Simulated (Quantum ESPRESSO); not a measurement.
**BP (F-43m): from Born charge to LO-TO splitting**

How high does the longitudinal optical mode of BP (F-43m) lie, given the transverse one, the Born charge and ε∞?

Program: Quantum ESPRESSO 7.5. Level of theory: DFT PBE, scalar-relativistic, plane waves, PseudoDojo norm-conserving pseudopotentials. Results are calculated unless marked as measured.

### 1. The relaxed structure

It takes space group F-43m (No. 216, cubic). Conventional cell: a = 4.547 Å, b = 4.547 Å, c = 4.547 Å, α = 90.00°, β = 90.00°, γ = 90.00°. B has 4 P at 1.97 Å nearest. P has 4 B at 1.97 Å nearest. Farther neighbours are not listed.

This is the cell after its relaxation at this level of theory, not the database cell from which that began.

### 2. What the response run gave

A linear-response run on the relaxed cell, with the response to an electric field; only its zone-centre results are used. Cutoff 84 Ry, k mesh 12×12×12.

What it wrote:

```text
[banners, grids, parts of the stress and lines that vanish by symmetry left out]
Program PHONON v.7.5
     Reading xml data from directory:

[...]
Exchange-correlation= PBE
                           (   1   4   3   4   0   0   0)
[...]
kinetic-energy cut-off    =      84.0000  Ry
     charge density cut-off    =     336.0000  Ry
     convergence threshold     =      1.0E-18
[...]
Exchange-correlation= PBE
                           (   1   4   3   4   0   0   0)
[...]
q = (   0.0000000   0.0000000   0.0000000 )
     25 Sym.Ops. (with q -> -q+G )
     G cutoff =  628.4621  (  16529 G-vectors)     FFT grid: ( 36, 36, 36)
     number of k points=    72
[...]
Mode symmetry, T_d (-43m)  point group:
[...]
Dielectric constant
[...]
End of electric fields calculation
          Dielectric constant in cartesian axis
          (       9.144424334      -0.000000000      -0.000000000 )
          (      -0.000000000       9.144424334      -0.000000000 )
          (      -0.000000000      -0.000000000       9.144424334 )
          Effective charges (d Force / dE) in cartesian axis without acoustic sum rule applied (asr)
           atom    1  B     Mean Z*:       -0.50235
      Ex  (       -0.50235        0.00000       -0.00000 )
      Ey  (       -0.00000       -0.50235       -0.00000 )
      Ez  (       -0.00000       -0.00000       -0.50235 )
           atom    2  P     Mean Z*:        0.49894
      Ex  (        0.49894       -0.00000       -0.00000 )
      Ey  (       -0.00000        0.49894        0.00000 )
      Ez  (       -0.00000        0.00000        0.49894 )
          Effective charges Sum: Mean:       -0.00342
[...]
Effective charges (d Force / dE) in cartesian axis with asr applied:
           atom    1  B     Mean Z*:       -0.50064
[...]
atom    2  P     Mean Z*:        0.50064
[...]
Representation #   1 modes #   1   2   3
[...]
End of self-consistent calculation
     Convergence has been achieved
     Representation #   2 modes #   4   5   6
[...]
End of self-consistent calculation
     Convergence has been achieved
[...]
Dielectric constant in cartesian axis
          (       9.144424334      -0.000000000      -0.000000000 )
          (      -0.000000000       9.144424334      -0.000000000 )
          (      -0.000000000      -0.000000000       9.144424334 )
          Effective charges (d Force / dE) in cartesian axis without acoustic sum rule applied (asr)
           atom    1  B     Mean Z*:       -0.50235
      Ex  (       -0.50235        0.00000       -0.00000 )
      Ey  (       -0.00000       -0.50235       -0.00000 )
      Ez  (       -0.00000       -0.00000       -0.50235 )
           atom    2  P     Mean Z*:        0.49894
      Ex  (        0.49894       -0.00000       -0.00000 )
      Ey  (       -0.00000        0.49894        0.00000 )
      Ez  (       -0.00000        0.00000        0.49894 )
          Effective charges Sum: Mean:       -0.00342
[...]
Effective charges (d Force / dE) in cartesian axis with asr applied:
           atom    1  B     Mean Z*:       -0.50064
[...]
atom    2  P     Mean Z*:        0.50064
[...]
q = (    0.000000000   0.000000000   0.000000000 )
[...]
freq (    1) =      -0.025024 [THz] =      -0.834700 [cm-1]
     freq (    2) =      -0.025024 [THz] =      -0.834700 [cm-1]
     freq (    3) =      -0.025024 [THz] =      -0.834700 [cm-1]
     freq (    4) =      23.981882 [THz] =     799.949462 [cm-1]
     freq (    5) =      23.981882 [THz] =     799.949462 [cm-1]
     freq (    6) =      23.981882 [THz] =     799.949462 [cm-1]
[...]
Mode symmetry, T_d (-43m)  point group:
     freq (   1-   3) =         -0.8  [cm-1]   --> T_2  G_15 P_4   I+R
     freq (   4-   6) =        799.9  [cm-1]   --> T_2  G_15 P_4   I+R

   JOB DONE.
```

| quantity | value |
| --- | --- |
| cell volume Ω (Å³) | 23.507 |
| mass of B (u) | 10.810 |
| mass of P (u) | 30.974 |
| Born charge of B, raw (e) | -0.502 |
| Born charge of P, raw (e) | 0.499 |
| ε∞ | 9.144 |
| ω(TO) after the sum rule (cm⁻¹) | 800.0 |

### 3. The calculation

The charges must sum to zero over the cell; taking off their mean, -0.002 e, leaves Z* = -0.501 e on B. In the polar mode B moves against P, so the reduced mass is μ = 10.81 × 30.97 / 41.78 = 8.013 u.

A longitudinal wave builds up a field that adds to the restoring force: ω(LO)² = ω(TO)² + 4π Z*² / (μ Ω ε∞), in Hartree atomic units. With μ = 14607 electron masses and Ω = 158.63 bohr³ the second term is 1.4865e-07 Ha², or 7160 cm⁻² (1 Ha = 219474.6 cm⁻¹).

So ω(LO) = √(639920 + 7160) = 804.4 cm⁻¹, and by the Lyddane-Sachs-Teller relation ε₀ = ε∞ (ω(LO)/ω(TO))² = 9.25.

### 4. Check against the program

The analysis program adds the same non-analytic term to the full matrix, here for q along (1 0 0).

What it wrote:

```text
[banner, memory and clock lines left out]
Program DYNMAT v.7.5

     Reading Dynamical Matrix from file g.dyn
     ...Force constants read
     ...epsilon and Z* read

     Polarizability (A^3 units)
     multiply by 0.269193 for Clausius-Mossotti correction
        15.235030   -0.000000   -0.000000
        -0.000000   15.235030   -0.000000
        -0.000000   -0.000000   15.235030

     IR activities are in (D/A)^2/amu units

# mode   [cm-1]    [THz]      IR
    1     -0.00   -0.0000    0.0000
    2      0.00    0.0000    0.0000
    3      0.00    0.0000    0.0000
    4    799.95   23.9819    0.7216
    5    799.95   23.9819    0.7216
    6    804.41   24.1157    0.7216
```

ε₀ comes from the program's run without a direction of q.

| quantity | by hand | program |
| --- | --- | --- |
| ω(LO) (cm⁻¹) | 804.4 | 804.4 |
| ε₀ | 9.25 | 9.25 |

### 5. Summary of results

| Property | Result |
| --- | --- |
| TO mode | 800.0 cm⁻¹ |
| LO mode | 804.4 cm⁻¹ |
| static dielectric constant | 9.247 |

What this shows: The LO mode of BP (F-43m) lies at 804 cm⁻¹, 4 cm⁻¹ above the TO mode; the formula meets the program within 0.1 cm⁻¹, as it must for a cubic crystal with one polar mode. ω(LO)² − ω(TO)² goes with Z*²/ε∞: an error of 5 % in ε∞ would move the LO mode by 0.2 cm⁻¹, and semilocal functionals tend to overestimate ε∞. These are harmonic values at zero temperature, at the volume of this functional, for the structure held cubic; stability elsewhere in the zone is no part of this calculation.

Wall times in the study that this comes from, which may hold more runs than are used here (PBE, BP, 2 atoms, k-mesh 12×12×12, cutoff 84 Ry), on shared hosts:

| program | run | hardware | runs | wall time |
| --- | --- | --- | --- | --- |
| Quantum ESPRESSO's pw.x | SCF | 4 MPI ranks of AMD EPYC 9R14 (Zen 4) | 1 | 5.3 s |
| Quantum ESPRESSO's ph.x | phonons by linear response | 4 MPI ranks of AMD EPYC 9R14 (Zen 4) | 1 | 46 s |
| Quantum ESPRESSO's dynmat.x | zone-centre modes, IR and Raman | 1 thread of AMD EPYC 9R14 (Zen 4) | 2 | 0.72 to 0.73 s each |

Each time is that of one step. Some steps read the files of earlier runs, which need not all be listed here.

[Host names and launcher messages were left out of these logs when they were recorded.]

[Logs are printed without paths, hosts, clocks, repeated set-up lines and the standing remarks that a program may print on its own settings, such as how far it seeks lower states.]

[Hosts, paths, dates, database ids (printed as entryN), source tags and the programs' standing remarks are cut or masked in the printed files.]
